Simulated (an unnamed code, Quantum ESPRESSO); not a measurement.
# Polarisability and absorbance of two-dimensional MoS2, part 3 of 4

A sheet has no bulk dielectric constant, so the results for MoS2 are given per area. The cell is first relaxed with the unnamed code.

Quantum ESPRESSO 7.5; DFT, PBE, plane waves with norm-conserving potentials (PseudoDojo), scalar-relativistic, independent-particle optical response without local fields and without the non-local commutator.

So far. Step 3 (Ground state): There is a gap, 1.84 eV on this mesh (points off the mesh can give less), so no carriers' term is needed.

## 4. Ground state with the final occupations

Level of this step: DFT, PBE, plane waves with norm-conserving potentials (PseudoDojo), scalar-relativistic, ground state (Quantum ESPRESSO).

The ground state once more, with the occupations that the first run showed to fit.

Input file scf.in:

```
&control
  calculation = 'scf'
  prefix = 'x'
  outdir = './tmp'
  pseudo_dir = './'
  verbosity = 'high'
/
&system
  ibrav = 0
  nat = 3
  ntyp = 2
  ecutwfc = 70
  occupations = 'fixed'
/
&electrons
  conv_thr = 1e-09
  electron_maxstep = 100
/
ATOMIC_SPECIES
  Mo 1.0 Mo.upf
  S 1.0 S.upf
CELL_PARAMETERS angstrom
  3.184740880509 -0.000000000029 0.000000000000
  1.592370440280 2.758066506978 0.000000000000
  0.000000000000 0.000000000000 19.081150000000
ATOMIC_POSITIONS crystal
  Mo 0.666666666667 0.666666666667 0.500000000000
  S 1.000000000000 1.000000000000 0.418101059400
  S 1.000000000000 1.000000000000 0.581898940600
K_POINTS automatic
  8 8 1 0 0 0
```

Started as:

```bash
$ mpirun -n 4 pw.x -nk 4 -in scf.in
```

Log:

```text
[banner, memory and clock lines left out]

     using ibrav=0 with symmetry is DISCOURAGED, use correct ibrav instead

     G-vector sticks info

     bravais-lattice index     =            0
     lattice parameter (alat)  =       6.0183  a.u.
     unit-cell volume          =    1131.0453 (a.u.)^3
     number of atoms/cell      =            3
     number of atomic types    =            2
     number of electrons       =        26.00
     number of Kohn-Sham states=           13
     kinetic-energy cutoff     =      70.0000  Ry
     charge density cutoff     =     280.0000  Ry
     scf convergence threshold =      1.0E-09
     mixing beta               =       0.7000
     number of iterations used =            8  plain     mixing
     Exchange-correlation= PBE
                           (   1   4   3   4   0   0   0)

     celldm(1)=   6.018288  celldm(2)=   0.000000  celldm(3)=   0.000000
     celldm(4)=   0.000000  celldm(5)=   0.000000  celldm(6)=   0.000000

     crystal axes: (cart. coord. in units of alat)
               a(1) = (   1.000000  -0.000000   0.000000 )
               a(2) = (   0.500000   0.866025   0.000000 )
               a(3) = (   0.000000   0.000000   5.991429 )

     reciprocal axes: (cart. coord. in units 2 pi/alat)
               b(1) = (  1.000000 -0.577350  0.000000 )
               b(2) = (  0.000000  1.154701 -0.000000 )
               b(3) = ( -0.000000  0.000000  0.166905 )

     ./Mo.upf
     Pseudo is Norm-conserving + core correction, Zval = 14.0
     Generated using ONCVPSP code by D. R. Hamann
     Using radial grid of 1640 points,  6 beta functions with:
                l(1) =   0
                l(2) =   0
                l(3) =   1
                l(4) =   1
                l(5) =   2
                l(6) =   2

     ./S.upf
     Pseudo is Norm-conserving + core correction, Zval =  6.0
     Generated using ONCVPSP code by D. R. Hamann
     Using radial grid of 1146 points,  6 beta functions with:
                l(1) =   0
                l(2) =   0
                l(3) =   1
                l(4) =   1
                l(5) =   2
                l(6) =   2

     atomic species   valence    mass     pseudopotential
     Mo               14.00     1.00000     Mo( 1.00)
     S                 6.00     1.00000     S ( 1.00)

     12 Sym. Ops. (no inversion) found

                                    s                        frac. trans.

     [... symmetry matrices left out ...]
   Cartesian axes

     site n.     atom                  positions (alat units)
         1        Mo     tau(   1) = (   1.0000000   0.5773503   2.9957147  )
         2        S      tau(   2) = (   1.5000000   0.8660254   2.5050230  )
         3        S      tau(   3) = (   1.5000000   0.8660254   3.4864064  )

   Crystallographic axes

     site n.     atom                  positions (cryst. coord.)
         1        Mo     tau(   1) = (  0.6666667  0.6666667  0.5000000  )
         2        S      tau(   2) = (  1.0000000  1.0000000  0.4181011  )
         3        S      tau(   3) = (  1.0000000  1.0000000  0.5818989  )

     number of k points=    10
                       cart. coord. in units 2pi/alat
        k(    1) = (   0.0000000   0.0000000   0.0000000), wk =   0.0312500
        k(    2) = (   0.0000000   0.1443376   0.0000000), wk =   0.1875000
        k(    3) = (   0.0000000   0.2886751   0.0000000), wk =   0.1875000
        k(    4) = (   0.0000000   0.4330127   0.0000000), wk =   0.1875000
        k(    5) = (  -0.0000000  -0.5773503   0.0000000), wk =   0.0937500
        k(    6) = (   0.1250000   0.2165064   0.0000000), wk =   0.1875000
        k(    7) = (   0.1250000   0.3608439   0.0000000), wk =   0.3750000
        k(    8) = (   0.1250000  -0.6495191   0.0000000), wk =   0.3750000
        k(    9) = (   0.2500000  -0.7216878   0.0000000), wk =   0.1875000
        k(   10) = (   0.2500000  -0.5773503   0.0000000), wk =   0.1875000

                       cryst. coord.
        k(    1) = (   0.0000000   0.0000000   0.0000000), wk =   0.0312500
        k(    2) = (  -0.0000000   0.1250000   0.0000000), wk =   0.1875000
        k(    3) = (  -0.0000000   0.2500000   0.0000000), wk =   0.1875000
        k(    4) = (  -0.0000000   0.3750000   0.0000000), wk =   0.1875000
        k(    5) = (   0.0000000  -0.5000000   0.0000000), wk =   0.0937500
        k(    6) = (   0.1250000   0.2500000   0.0000000), wk =   0.1875000
        k(    7) = (   0.1250000   0.3750000   0.0000000), wk =   0.3750000
        k(    8) = (   0.1250000  -0.5000000   0.0000000), wk =   0.3750000
        k(    9) = (   0.2500000  -0.5000000   0.0000000), wk =   0.1875000
        k(   10) = (   0.2500000  -0.3750000   0.0000000), wk =   0.1875000

     Dense  grid:    89287 G-vectors     FFT dimensions: (  36,  36, 200)

     Initial potential from superposition of free atoms

     starting charge      25.9985, renormalised to      26.0000

     negative rho (up, down):  3.918E-05 0.000E+00
     Starting wfcs are   18 randomized atomic wfcs

     Self-consistent Calculation

     iteration #  1     ecut=    70.00 Ry     beta= 0.70
     Davidson diagonalization with overlap

------------------
     ethr =  1.00E-02,  avg # of iterations =  2.1

     total energy              =    -184.60174937 Ry
     estimated scf accuracy    <       0.48335024 Ry

     iteration #  2     ecut=    70.00 Ry     beta= 0.70
     Davidson diagonalization with overlap

------------------
     ethr =  1.86E-03,  avg # of iterations =  6.5

     total energy              =    -184.22038407 Ry
     estimated scf accuracy    <       5.22884646 Ry

     iteration #  3     ecut=    70.00 Ry     beta= 0.70
     Davidson diagonalization with overlap

------------------
     ethr =  1.86E-03,  avg # of iterations =  5.7

     total energy              =    -184.89136978 Ry
     estimated scf accuracy    <       0.00859205 Ry

     iteration #  4     ecut=    70.00 Ry     beta= 0.70
     Davidson diagonalization with overlap

------------------
     ethr =  3.30E-05,  avg # of iterations =  5.8

     total energy              =    -184.89709568 Ry
     estimated scf accuracy    <       0.01852825 Ry

     iteration #  5     ecut=    70.00 Ry     beta= 0.70
     Davidson diagonalization with overlap

------------------
     ethr =  3.30E-05,  avg # of iterations =  3.2

     total energy              =    -184.89895130 Ry
     estimated scf accuracy    <       0.00100339 Ry

     iteration #  6     ecut=    70.00 Ry     beta= 0.70
     Davidson diagonalization with overlap

------------------
     ethr =  3.86E-06,  avg # of iterations =  5.3

     total energy              =    -184.89942481 Ry
     estimated scf accuracy    <       0.00033996 Ry

     iteration #  7     ecut=    70.00 Ry     beta= 0.70
     Davidson diagonalization with overlap

------------------
     ethr =  1.31E-06,  avg # of iterations =  1.8

     total energy              =    -184.89937541 Ry
     estimated scf accuracy    <       0.00019130 Ry

     iteration #  8     ecut=    70.00 Ry     beta= 0.70
     Davidson diagonalization with overlap

------------------
     ethr =  7.36E-07,  avg # of iterations =  4.3

     total energy              =    -184.89942370 Ry
     estimated scf accuracy    <       0.00000907 Ry

     iteration #  9     ecut=    70.00 Ry     beta= 0.70
     Davidson diagonalization with overlap

------------------
     ethr =  3.49E-08,  avg # of iterations =  4.2

     total energy              =    -184.89942386 Ry
     estimated scf accuracy    <       0.00000823 Ry

     iteration # 10     ecut=    70.00 Ry     beta= 0.70
     Davidson diagonalization with overlap

------------------
     ethr =  3.16E-08,  avg # of iterations =  3.7

     total energy              =    -184.89942521 Ry
     estimated scf accuracy    <       0.00000010 Ry

     iteration # 11     ecut=    70.00 Ry     beta= 0.70
     Davidson diagonalization with overlap

------------------
     ethr =  3.71E-10,  avg # of iterations =  6.0

     total energy              =    -184.89942534 Ry
     estimated scf accuracy    <          3.5E-09 Ry

     iteration # 12     ecut=    70.00 Ry     beta= 0.70
     Davidson diagonalization with overlap

------------------
     ethr =  1.36E-11,  avg # of iterations =  6.6

     total energy              =    -184.89942534 Ry
     estimated scf accuracy    <       0.00000003 Ry

     iteration # 13     ecut=    70.00 Ry     beta= 0.70
     Davidson diagonalization with overlap

------------------
     ethr =  1.36E-11,  avg # of iterations =  3.3

     total energy              =    -184.89942534 Ry
     estimated scf accuracy    <       0.00000002 Ry

     iteration # 14     ecut=    70.00 Ry     beta= 0.70
     Davidson diagonalization with overlap

------------------
     ethr =  1.36E-11,  avg # of iterations =  4.3

     total energy              =    -184.89942534 Ry
     estimated scf accuracy    <          2.1E-09 Ry

     iteration # 15     ecut=    70.00 Ry     beta= 0.70
     Davidson diagonalization with overlap

------------------
     ethr =  7.95E-12,  avg # of iterations =  2.9

     End of self-consistent calculation

          k = 0.0000 0.0000 0.0000 ( 11077 PWs)   bands (ev):

   -61.6252 -35.7612 -35.5542 -35.5542 -14.8124 -13.5110  -6.3302  -3.3436
    -3.3436  -2.4991  -2.2406  -2.2406  -0.7349

     occupation numbers
     1.0000   1.0000   1.0000   1.0000   1.0000   1.0000   1.0000   1.0000
     1.0000   1.0000   1.0000   1.0000   1.0000

          k = 0.0000 0.1443 0.0000 ( 11118 PWs)   bands (ev):

   -61.6198 -35.7503 -35.6095 -35.5668 -14.5870 -13.4183  -6.0800  -3.8154
    -3.3115  -3.1090  -2.5786  -1.8059  -0.8735

     occupation numbers
     1.0000   1.0000   1.0000   1.0000   1.0000   1.0000   1.0000   1.0000
     1.0000   1.0000   1.0000   1.0000   1.0000

          k = 0.0000 0.2887 0.0000 ( 11174 PWs)   bands (ev):

   -61.6067 -35.7408 -35.7242 -35.5971 -13.9927 -13.1754  -5.7099  -4.5388
    -4.2923  -3.2154  -2.5227  -2.0538  -1.4510

     occupation numbers
     1.0000   1.0000   1.0000   1.0000   1.0000   1.0000   1.0000   1.0000
     1.0000   1.0000   1.0000   1.0000   1.0000

          k = 0.0000 0.4330 0.0000 ( 11186 PWs)   bands (ev):

   -61.5936 -35.8694 -35.6979 -35.6271 -13.2937 -12.8980  -6.1534  -5.1457
    -4.6584  -3.7127  -2.4605  -1.9375  -1.6503

     occupation numbers
     1.0000   1.0000   1.0000   1.0000   1.0000   1.0000   1.0000   1.0000
     1.0000   1.0000   1.0000   1.0000   1.0000

     [... further k points left out ...]

     highest occupied level (ev):    -0.7349

!    total energy              =    -184.89942534 Ry
     estimated scf accuracy    <          4.4E-10 Ry

     The total energy is the sum of the following terms:
     one-electron contribution =   -1040.40924590 Ry
     hartree contribution      =     520.78733727 Ry
     xc contribution           =     -33.33772430 Ry
     ewald contribution        =     368.06020759 Ry

     convergence has been achieved in  15 iterations

     XML data file, charge density, pseudopotentials, collected wavefunctions

```

## 5. Bands on the whole mesh, 20×20×1

The response needs many more empty bands than the density does.

This step: DFT, PBE, plane waves with norm-conserving potentials (PseudoDojo), scalar-relativistic, bands at fixed density (Quantum ESPRESSO 7.5).

nscf.in, as its differences from scf.in of step 4:

```diff
@@ -1,3 +1,3 @@
 &control
-  calculation = 'scf'
+  calculation = 'nscf'
   prefix = 'x'
@@ -5,3 +5,2 @@
   pseudo_dir = './'
-  verbosity = 'high'
 /
@@ -13,2 +12,5 @@
   occupations = 'fixed'
+  nbnd = 42
+  nosym = .true.
+  noinv = .true.
 /
@@ -17,2 +19,3 @@
   electron_maxstep = 100
+  diago_full_acc = .true.
 /
@@ -30,2 +33,2 @@
 K_POINTS automatic
-  8 8 1 0 0 0
+  20 20 1 0 0 0
```

Started as:

```bash
$ mpirun -n 4 pw.x -nk 4 -in nscf.in
```

Log:

```text
[banner, memory and clock lines left out]

     Atomic positions and unit cell read from directory:

     G-vector sticks info

     bravais-lattice index     =            0
     lattice parameter (alat)  =       6.0183  a.u.
     unit-cell volume          =    1131.0453 (a.u.)^3
     number of atoms/cell      =            3
     number of atomic types    =            2
     number of electrons       =        26.00
     number of Kohn-Sham states=           42
     kinetic-energy cutoff     =      70.0000  Ry
     charge density cutoff     =     280.0000  Ry
     Exchange-correlation= PBE
                           (   1   4   3   4   0   0   0)

     celldm(1)=   6.018288  celldm(2)=   0.000000  celldm(3)=   0.000000
     celldm(4)=   0.000000  celldm(5)=   0.000000  celldm(6)=   0.000000

     crystal axes: (cart. coord. in units of alat)
               a(1) = (   1.000000  -0.000000   0.000000 )
               a(2) = (   0.500000   0.866025   0.000000 )
               a(3) = (   0.000000   0.000000   5.991429 )

     reciprocal axes: (cart. coord. in units 2 pi/alat)
               b(1) = (  1.000000 -0.577350  0.000000 )
               b(2) = (  0.000000  1.154701 -0.000000 )
               b(3) = ( -0.000000  0.000000  0.166905 )

     ./Mo.upf
     Pseudo is Norm-conserving + core correction, Zval = 14.0
     Generated using ONCVPSP code by D. R. Hamann
     Using radial grid of 1640 points,  6 beta functions with:
                l(1) =   0
                l(2) =   0
                l(3) =   1
                l(4) =   1
                l(5) =   2
                l(6) =   2

     ./S.upf
     Pseudo is Norm-conserving + core correction, Zval =  6.0
     Generated using ONCVPSP code by D. R. Hamann
     Using radial grid of 1146 points,  6 beta functions with:
                l(1) =   0
                l(2) =   0
                l(3) =   1
                l(4) =   1
                l(5) =   2
                l(6) =   2

     atomic species   valence    mass     pseudopotential
     Mo               14.00     1.00000     Mo( 1.00)
     S                 6.00     1.00000     S ( 1.00)

     No symmetry found

   Cartesian axes

     site n.     atom                  positions (alat units)
         1        Mo     tau(   1) = (   1.0000000   0.5773503   2.9957147  )
         2        S      tau(   2) = (   1.5000000   0.8660254   2.5050230  )
         3        S      tau(   3) = (   1.5000000   0.8660254   3.4864064  )

     number of k points=   400

     Number of k-points >= 100: set verbosity='high' to print them.

     Dense  grid:    89287 G-vectors     FFT dimensions: (  36,  36, 200)

     The potential is recalculated from file :

     Starting wfcs are   18 randomized atomic wfcs +   24 random wfcs

     Band Structure Calculation
     Davidson diagonalization with overlap

     ethr =  3.85E-12,  avg # of iterations = 57.6

     End of band structure calculation

     Number of k-points >= 100: set verbosity='high' to print the bands.

     highest occupied, lowest unoccupied level (ev):    -0.7347    0.9578

     XML data file, pseudopotentials, collected wavefunctions

[... left out ...]
ulation
     Davidson diagonalization with overlap

     ethr =  3.85E-12,  avg # of iterations = 57.6

     End of band structure calculation

     Number of k-points >= 100: set verbosity='high' to print the bands.

     highest occupied, lowest unoccupied level (ev):    -0.7347    0.9578

     XML data file, pseudopotentials, collected wavefunctions

```

[end of part 3 of 4]

[Machine, clock, banner and «Message from routine» lines are left out of the logs.]

[Logs are printed without paths, hosts, clocks, repeated set-up lines and the standing remarks that a program may print on its own settings, such as how far it seeks lower states.]

[Hosts, paths, dates, database ids (printed as entryN), source tags and the programs' standing remarks are cut or masked in the printed files.]
